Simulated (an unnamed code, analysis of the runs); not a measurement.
## A single-molecule junction: para-terphenylene with thiolate ends, between Au (111) faces with pyramids

Aim: how well does this molecule conduct, and through which levels?

The experiment to be reproduced. For 4,4''-tribenzenedithiol between gold the thermopower was measured as +14.2 μV/K at room temperature (Reddy et al., Science (2007), as cited in arXiv:1509.02817).

Calculated with the unnamed code; DFT PBE, plane waves, PAW; relaxation of a junction, electrodes held but for their tips, in the first sound run; inputs show where later runs differ.

Report form: the programs' logs are mostly left out.

**1. Starting point**

The cell holds 121 atoms: 89 Au, 2 S, 18 C and 12 H. Its edges and angles: a = 8.825 Å, b = 8.825 Å, c = 44.739 Å, α = 90.0°, β = 90.0°, γ = 60.0°. Electrodes: Au (111) 3x3 face with a four-atom pyramid; the apex atoms were set 16.254 Å apart; the free molecule is Sc1ccc(-c2ccc(-c3ccc(S)cc3)cc2)cc1. Regions: lower lead, 49 atoms (49 Au); bridge, 32 atoms (2 S, 18 C and 12 H); upper lead, 40 atoms (40 Au). The structure is stacked along c, and the current runs across the ab planes.

**2. Relaxing the junction**

The bridge and the electrodes' tips relax, while 81 atoms stay at the lead's spacing, so that the ends still repeat as a lead.

File input.yaml:

```yaml
crystal:
  lattice:
    - [8.8246926292, 0.0, 0.0]
    - [4.4123463146, 7.6424079975, 0.0]
    - [0.0, 0.0, 44.7389410125]
  atoms:
    - { symbol: Au, position: [0.5, 0.5, 0.0] }
    - { symbol: Au, position: [0.5, 0.833333333, 0.0] }
    - { symbol: Au, position: [0.5, 0.166666667, 0.0] }
    - { symbol: Au, position: [0.833333333, 0.5, 0.0] }
    - { symbol: Au, position: [0.833333333, 0.833333333, 0.0] }
    - { symbol: Au, position: [0.833333333, 0.166666667, 0.0] }
    - { symbol: Au, position: [0.166666667, 0.5, 0.0] }
    - { symbol: Au, position: [0.166666667, 0.833333333, 0.0] }
    - { symbol: Au, position: [0.166666667, 0.166666667, 0.0] }
    - { symbol: Au, position: [0.611111111, 0.611111111, 0.053684264] }
    - { symbol: Au, position: [0.611111111, 0.944444444, 0.053684264] }
    - { symbol: Au, position: [0.611111111, 0.277777778, 0.053684264] }
    - { symbol: Au, position: [0.944444444, 0.611111111, 0.053684264] }
    - { symbol: Au, position: [0.944444444, 0.944444444, 0.053684264] }
    - { symbol: Au, position: [0.944444444, 0.277777778, 0.053684264] }
    - { symbol: Au, position: [0.277777778, 0.611111111, 0.053684264] }
    - { symbol: Au, position: [0.277777778, 0.944444444, 0.053684264] }
    - { symbol: Au, position: [0.277777778, 0.277777778, 0.053684264] }
    - { symbol: Au, position: [0.722222222, 0.722222222, 0.107368528] }
    - { symbol: Au, position: [0.722222222, 0.055555556, 0.107368528] }
    - { symbol: Au, position: [0.722222222, 0.388888889, 0.107368528] }
    - { symbol: Au, position: [0.055555556, 0.722222222, 0.107368528] }
    - { symbol: Au, position: [0.055555556, 0.055555556, 0.107368528] }
    - { symbol: Au, position: [0.055555556, 0.388888889, 0.107368528] }
    - { symbol: Au, position: [0.388888889, 0.722222222, 0.107368528] }
    - { symbol: Au, position: [0.388888889, 0.055555556, 0.107368528] }
    - { symbol: Au, position: [0.388888889, 0.388888889, 0.107368528] }
    - { symbol: Au, position: [0.833333333, 0.833333333, 0.161052792] }
    - { symbol: Au, position: [0.833333333, 0.166666667, 0.161052792] }
    - { symbol: Au, position: [0.833333333, 0.5, 0.161052792] }
[... 85 atom lines left out ...]
    - { symbol: Au, position: [0.055555556, 0.722222222, 0.946315736] }
    - { symbol: Au, position: [0.055555556, 0.055555556, 0.946315736] }
    - { symbol: Au, position: [0.055555556, 0.388888889, 0.946315736] }
    - { symbol: Au, position: [0.388888889, 0.722222222, 0.946315736] }
    - { symbol: Au, position: [0.388888889, 0.055555556, 0.946315736] }
    - { symbol: Au, position: [0.388888889, 0.388888889, 0.946315736] }
kpoints:
  mp_grid: { grid: [2, 2, 1] }
scf:
  occupations: { method: fermi_dirac, width: 0.1 }
hamiltonian:
  xc: pbe
relax:
  constraints:
    - { sites: [0, 1, 2, 3, 4, 5, 6, 7, 8, 9, 10, 11, 12, 13, 14, 15, 16, 17, 18, 19, 20, 21, 22, 23, 24, 25, 26, 27, 28, 29, 30, 31, 32, 33, 34, 35, 36, 37, 38, 39, 40, 41, 42, 43, 44, 85, 86, 87, 88, 89, 90, 91, 92, 93, 94, 95, 96, 97, 98, 99, 100, 101, 102, 103, 104, 105, 106, 107, 108, 109, 110, 111, 112, 113, 114, 115, 116, 117, 118, 119, 120] }
  f_tol: 0.05
  max_steps: 35
```

The run is started by

```console
$ dft run input.yaml --threads 16 --pin off --max-ram 61440MiB --backend cuda --events-out ev --progress --plain --runs-dir out
```

The job ended after 25 s (1 × NVIDIA GB200 with 16 threads of Arm Neoverse V2, shared host; peak memory 2.3 GiB; 75 s of CPU time).

This run has no spin polarisation although its electron count is odd.

Relaxation path:

```
step  energy less that of the first step (eV)  largest force component (eV/Å)
   1                                   0.0000                          1.3139
   2                                  -0.8780                          0.5155
   3                                  -1.2242                          0.2699
   4                                  -1.2907                          0.1255
   5                                  -1.3278                          0.0857
   6                                  -1.3417                          0.1622
   7                                  -1.3474                          0.1242
   8                                  -1.3545                          0.0396
   9                                  -1.3545                          0.0394
```

The atoms that moved most (Å):

```
atom      dx      dy      dz  length
 H74   0.396   0.271  -0.143   0.501
 H76  -0.396  -0.271   0.143   0.501
 H75   0.357   0.244  -0.115   0.447
 H77  -0.357  -0.244   0.115   0.447
Au49  -0.184  -0.100  -0.390   0.442
Au82   0.184   0.100   0.390   0.442
 H73   0.139   0.327  -0.104   0.370
 H79  -0.139  -0.326   0.104   0.370
```

Numbers from this step:

- energy at zero smearing: -1176788.6935 eV

The largest force component on a free atom ends at 0.039 eV/Å, under the limit of 0.05. The apex atoms end 17.04 Å apart, and their nearest bridge atoms lie at 2.30 Å (Au–S) and 2.30 Å (Au–S).

**3. Transmission**

This step: DFT PBE, plane waves, PAW; transmission of a junction between electrodes (unnamed code).

The cell is now read as a scatterer between two semi-infinite leads, named by two sites one period apart. The scattering states in its self-consistent potential are matched to the leads' states at each energy. A mesh across the current samples the surface zone of the faces.

Changes to input.yaml since step 2:

```diff
@@ -44,3 +44,3 @@
 kpoints:
-  mp_grid: { grid: [2, 2, 1] }
+  mp_grid: { grid: [4, 4, 1] }
 scf:
@@ -49,6 +49,12 @@
   xc: pbe
-relax:
-  constraints:
-    - { sites: [0, 1, 2, 3, 4, 5, 6, 7, 8, 9, 10, 11, 12, 13, 14, 15, 16, 17, 18, 19, 20, 21, 22, 23, 24, 25, 26, 27, 28, 29, 30, 31, 32, 33, 34, 35, 36, 37, 38, 39, 40, 41, 42, 43, 44, 85, 86, 87, 88, 89, 90, 91, 92, 93, 94, 95, 96, 97, 98, 99, 100, 101, 102, 103, 104, 105, 106, 107, 108, 109, 110, 111, 112, 113, 114, 115, 116, 117, 118, 119, 120] }
-  f_tol: 0.05
-  max_steps: 35
+output:
+  transmission:
+    leads: [[112, 4]]
+    e_range: [-1.54, 1.54]
+    de: 0.035
+    kmesh: [6, 6]
+  dos: { projected: true, e_range: [-5, 4] }
+  write_potential: true
+  write_density: true
+  volumetric_format: npy
+  elf: true
```

Atom lines that are left out differ too.

Wall time 9.4 min (1 × NVIDIA GB200 with 16 threads); peak memory 40 GiB.

Numbers from this step:

```
energy at zero smearing                                      : -1176791.4466 eV
transmission at the energy nearest the Fermi level, one spin : 0.03147
step of the lead's Hamiltonian                               : 11.1 meV
conductance of the junction                                  : 0.03440 G₀
conductance of the bulk lead, a 3×3 cell, mean over the mesh : 7.226 G₀
channels of the bulk lead, one spin, mean over the mesh      : 7.194
```

Table of transmission, one spin by energy, zero at the Fermi level:

```
energy (eV)  transmission, one spin
      -1.54                   0.148
      -1.47                   0.683
      -1.44                   0.949
      -1.36                   0.639
      -1.29                   0.381
      -1.19                   0.151
      -1.12                  0.0612
      -1.05                  0.0231
      -0.94                 0.00945
      -0.88                  0.0108
      -0.81                  0.0215
      -0.70                   0.125
      -0.63                   0.582
      -0.59                   0.954
      -0.53                   0.748
      -0.46                   0.591
      -0.39                   0.713
      -0.32                   0.987
      -0.28                   0.870
      -0.21                   0.315
      -0.14                   0.114
      -0.04                  0.0400
       0.00                  0.0315
       0.04                  0.0255
       0.14                  0.0145
       0.21                  0.0102
       0.28                 0.00704
       0.39                 0.00454
       0.46                 0.00413
       0.53                 0.00330
       0.63                 0.00245
       0.70                 0.00221
       0.81                 0.00179
       0.88                 0.00161
       0.94                 0.00151
       1.05                 0.00144
       1.12                 0.00145
       1.19                 0.00149
       1.29                 0.00177
       1.36                 0.00188
       1.47                 0.00193
       1.54                 0.00211
```

The open channels of the lead, one spin by energy, zero at the Fermi level:

```
energy (eV)  open channels of the lead, one spin
      -1.54                                 4.69
      -1.47                                 4.69
      -1.36                                 5.19
      -1.29                                 5.19
      -1.19                                 5.53
      -1.12                                 5.53
      -1.05                                 5.86
      -0.94                                 6.03
      -0.88                                 6.03
      -0.81                                 6.03
      -0.70                                 6.08
      -0.63                                 6.08
      -0.53                                 6.42
      -0.46                                 6.42
      -0.39                                 6.75
      -0.28                                 7.42
      -0.21                                 7.25
      -0.14                                 7.25
      -0.04                                 7.25
       0.00                                 7.19
       0.04                                 7.25
       0.14                                 7.25
       0.21                                 7.14
       0.28                                 7.25
       0.39                                 7.25
       0.46                                 7.25
       0.53                                 7.42
       0.63                                 7.75
       0.70                                 7.81
       0.81                                 7.92
       0.88                                 7.92
       0.94                                 7.92
       1.05                                 7.92
       1.12                                 7.92
       1.19                                 7.83
       1.29                                  7.5
       1.36                                  7.5
       1.47                                 7.83
       1.54                                 7.83
```

Transmission over wavevector across the current, first component and second component. At 0.0000 eV from the Fermi level, one spin.

Ten even steps from '_' (0.0256) to '@' (0.0713):
```
____________
____..----__
____==@@==__
____----..__
____________
____________
```
Columns: wavevector across the current, first component (fraction of b1) from -0.5 to 0.333; rows upwards: second component (fraction of b2) from -0.5 to 0.333.

The planar mean of the electrostatic potential energy, less the Fermi level oscillates, so the rows of the table below give means over windows of 2 Å about each position, cut where the curve ends. Its first 14 maxima inside the range that stand out by 2 % of the span (Å: eV): 1.3: 0.481, 3.7: 0.582, 5.8: 0.135, 8.4: 0.876, 10.7: 1.58, 13.1: 3.58, 16.0: 4.20, 18.3: 3.18, 20.4: 3.81, 22.5: 3.38, 24.6: 3.69, 26.5: 3.24, 28.6: 4.28, 31.8: 3.67. Its first 14 minima: 2.4: -16.2, 4.8: -16.2, 7.3: -16.0, 9.7: -15.9, 11.8: -1.82, 13.9: 2.70, 17.3: 2, 18.9: 1.94, 21.5: 1.60, 23.1: 1.66, 25.6: 1.89, 27.3: 1.99, 30.7: 2.73, 32.8: -1.72.

Table of planar mean of the electrostatic potential energy, less the Fermi level by z; means over each step:

```
z (Å)  planar mean of the electrostatic potential energy, less the Fermi level (eV)
    0                                                                         -9.29
    2                                                                         -8.59
    4                                                                         -7.08
    6                                                                         -6.49
    8                                                                         -7.09
   10                                                                         -8.11
   12                                                                         0.315
   14                                                                          3.10
   16                                                                          3.54
   18                                                                          2.53
   20                                                                          2.85
   22                                                                          2.38
   24                                                                          2.72
   26                                                                          2.53
   28                                                                          3.02
   30                                                                          3.24
   32                                                                          1.59
   34                                                                         -3.53
   36                                                                         -6.72
   38                                                                         -8.46
   40                                                                         -9.31
   42                                                                         -8.58
   44                                                                         -5.48
```

By hand: the program gives 3.9522 × 10^12 S/m² over the cell's cross-section of 67.44 Å² = 6.744 × 10^-19 m², so one cell conducts 2.665 × 10^-6 S. Divided by G0 = 2e²/h = 7.748 × 10^-5 S this is 0.0344 G0, a resistance of 375 kΩ.

The conductance is 0.0344 G₀. The value hangs on where a semilocal functional puts the molecule's levels, which is known only roughly. The lead's Hamiltonian steps by 11.1 meV, which the program lets pass, though it counts in the error estimate. The largest term of the program's error estimate is 317 %, from the steps of its leads' Hamiltonians or their offsets.

**4. Landauer integrals**

This step: Landauer integrals over the computed T(E), interpolated linearly between its energies (analysis of the runs above).

Conductance and thermopower are moments of T(E) over the thermal window; sliding the window along E stands for a gate that leaves T(E) rigid.

This step gave:

```
conductance at 300 K, interpolated from T(E) : 0.03477 G₀
thermopower at 300 K                         : 59.50 μV/K
Lorenz number over L0                        : 1.260
```

T(E) held rigid; rough near sharp steps of T(E). Table of conductance at 300 K by shift of the leads' level:

```
shift of the leads' level (eV)  conductance at 300 K (G₀)
                        -1.200                      0.181
                        -1.150                      0.106
                        -1.100                     0.0569
                        -1.000                     0.0166
                        -0.950                     0.0117
                        -0.900                     0.0117
                        -0.850                     0.0172
                        -0.750                     0.0792
                        -0.700                      0.199
                        -0.650                      0.449
                        -0.600                      0.730
                        -0.500                      0.703
                        -0.450                      0.651
                        -0.400                      0.707
                        -0.350                      0.816
                        -0.250                      0.600
                        -0.200                      0.338
                        -0.150                      0.171
                        -0.100                     0.0900
                         0.000                     0.0348
                         0.050                     0.0250
                         0.100                     0.0187
                         0.150                     0.0143
                         0.250                    0.00849
                         0.300                    0.00667
                         0.350                    0.00541
                         0.400                    0.00462
                         0.500                     0.0036
                         0.550                     0.0031
                         0.600                    0.00270
```

T(E) held rigid; rough near sharp steps of T(E). Thermopower at 300 K against shift of the leads' level:

```
shift of the leads' level (eV)  thermopower at 300 K (μV/K)
                        -1.200                         71.8
                        -1.150                         86.0
                        -1.100                         97.8
                        -1.000                         79.5
                        -0.950                         30.9
                        -0.900                        -36.3
                        -0.850                        -96.9
                        -0.750                         -150
                        -0.700                         -132
                        -0.650                        -88.9
                        -0.600                        -36.5
                        -0.500                         15.7
                        -0.450                       -0.660
                        -0.400                        -17.2
                        -0.350                        -10.7
                        -0.250                         59.7
                        -0.200                         92.3
                        -0.150                          104
                        -0.100                         95.7
                         0.000                         59.5
                         0.050                         47.5
                         0.100                         42.1
                         0.150                         39.8
                         0.250                         37.3
                         0.300                         33.8
                         0.350                         28.0
                         0.400                         20.3
                         0.500                         20.8
                         0.550                         21.2
                         0.600                           18
```

The two levels move by half the bias each and T(E) is held rigid. Current from the zero-bias T(E) against bias:

```
bias (V)  current from the zero-bias T(E) (μA)
   0.000                                     0
   0.100                                 0.280
   0.200                                 0.631
   0.300                                  1.18
   0.400                                  2.18
   0.500                                  4.02
   0.600                                  6.83
   0.700                                  10.1
   0.800                                  13.1
   0.900                                  15.7
   1.000                                  18.3
   1.100                                  21.2
   1.200                                  24.3
   1.300                                  26.6
   1.400                                  27.8
   1.500                                  28.3
   1.600                                  28.5
   1.700                                  28.6
   1.800                                  28.7
   1.900                                  28.7
   2.000                                  28.8
```

By hand, Mott's formula: S = −(π²k²T/3e) d ln T/dE, and π²k²T/3e = 7.33 μV/K × eV at 300 K. The computed T is 0.0535 at -0.070 eV and 0.0212 at +0.070 eV, so d ln T/dE ≈ -6.60 per eV and S ≈ 48.4 μV/K, against 59.5 from the integrals.

The thermopower is 59.5 μV/K. The Lorenz ratio is 1.26, where the Wiedemann-Franz law gives 1. These values rest on a semilocal level alignment and on the mesh across the current. Moving the level by up to 0.1 eV either way gives 42 to 96 μV/K.

(Part 1 of 2 ends here.)

[Logs are printed without paths, hosts, clocks, repeated set-up lines and the standing remarks that a program may print on its own settings, such as how far it seeks lower states.]

[Hosts, paths, dates, database ids (printed as entryN), source tags and the programs' standing remarks are cut or masked in the printed files.]
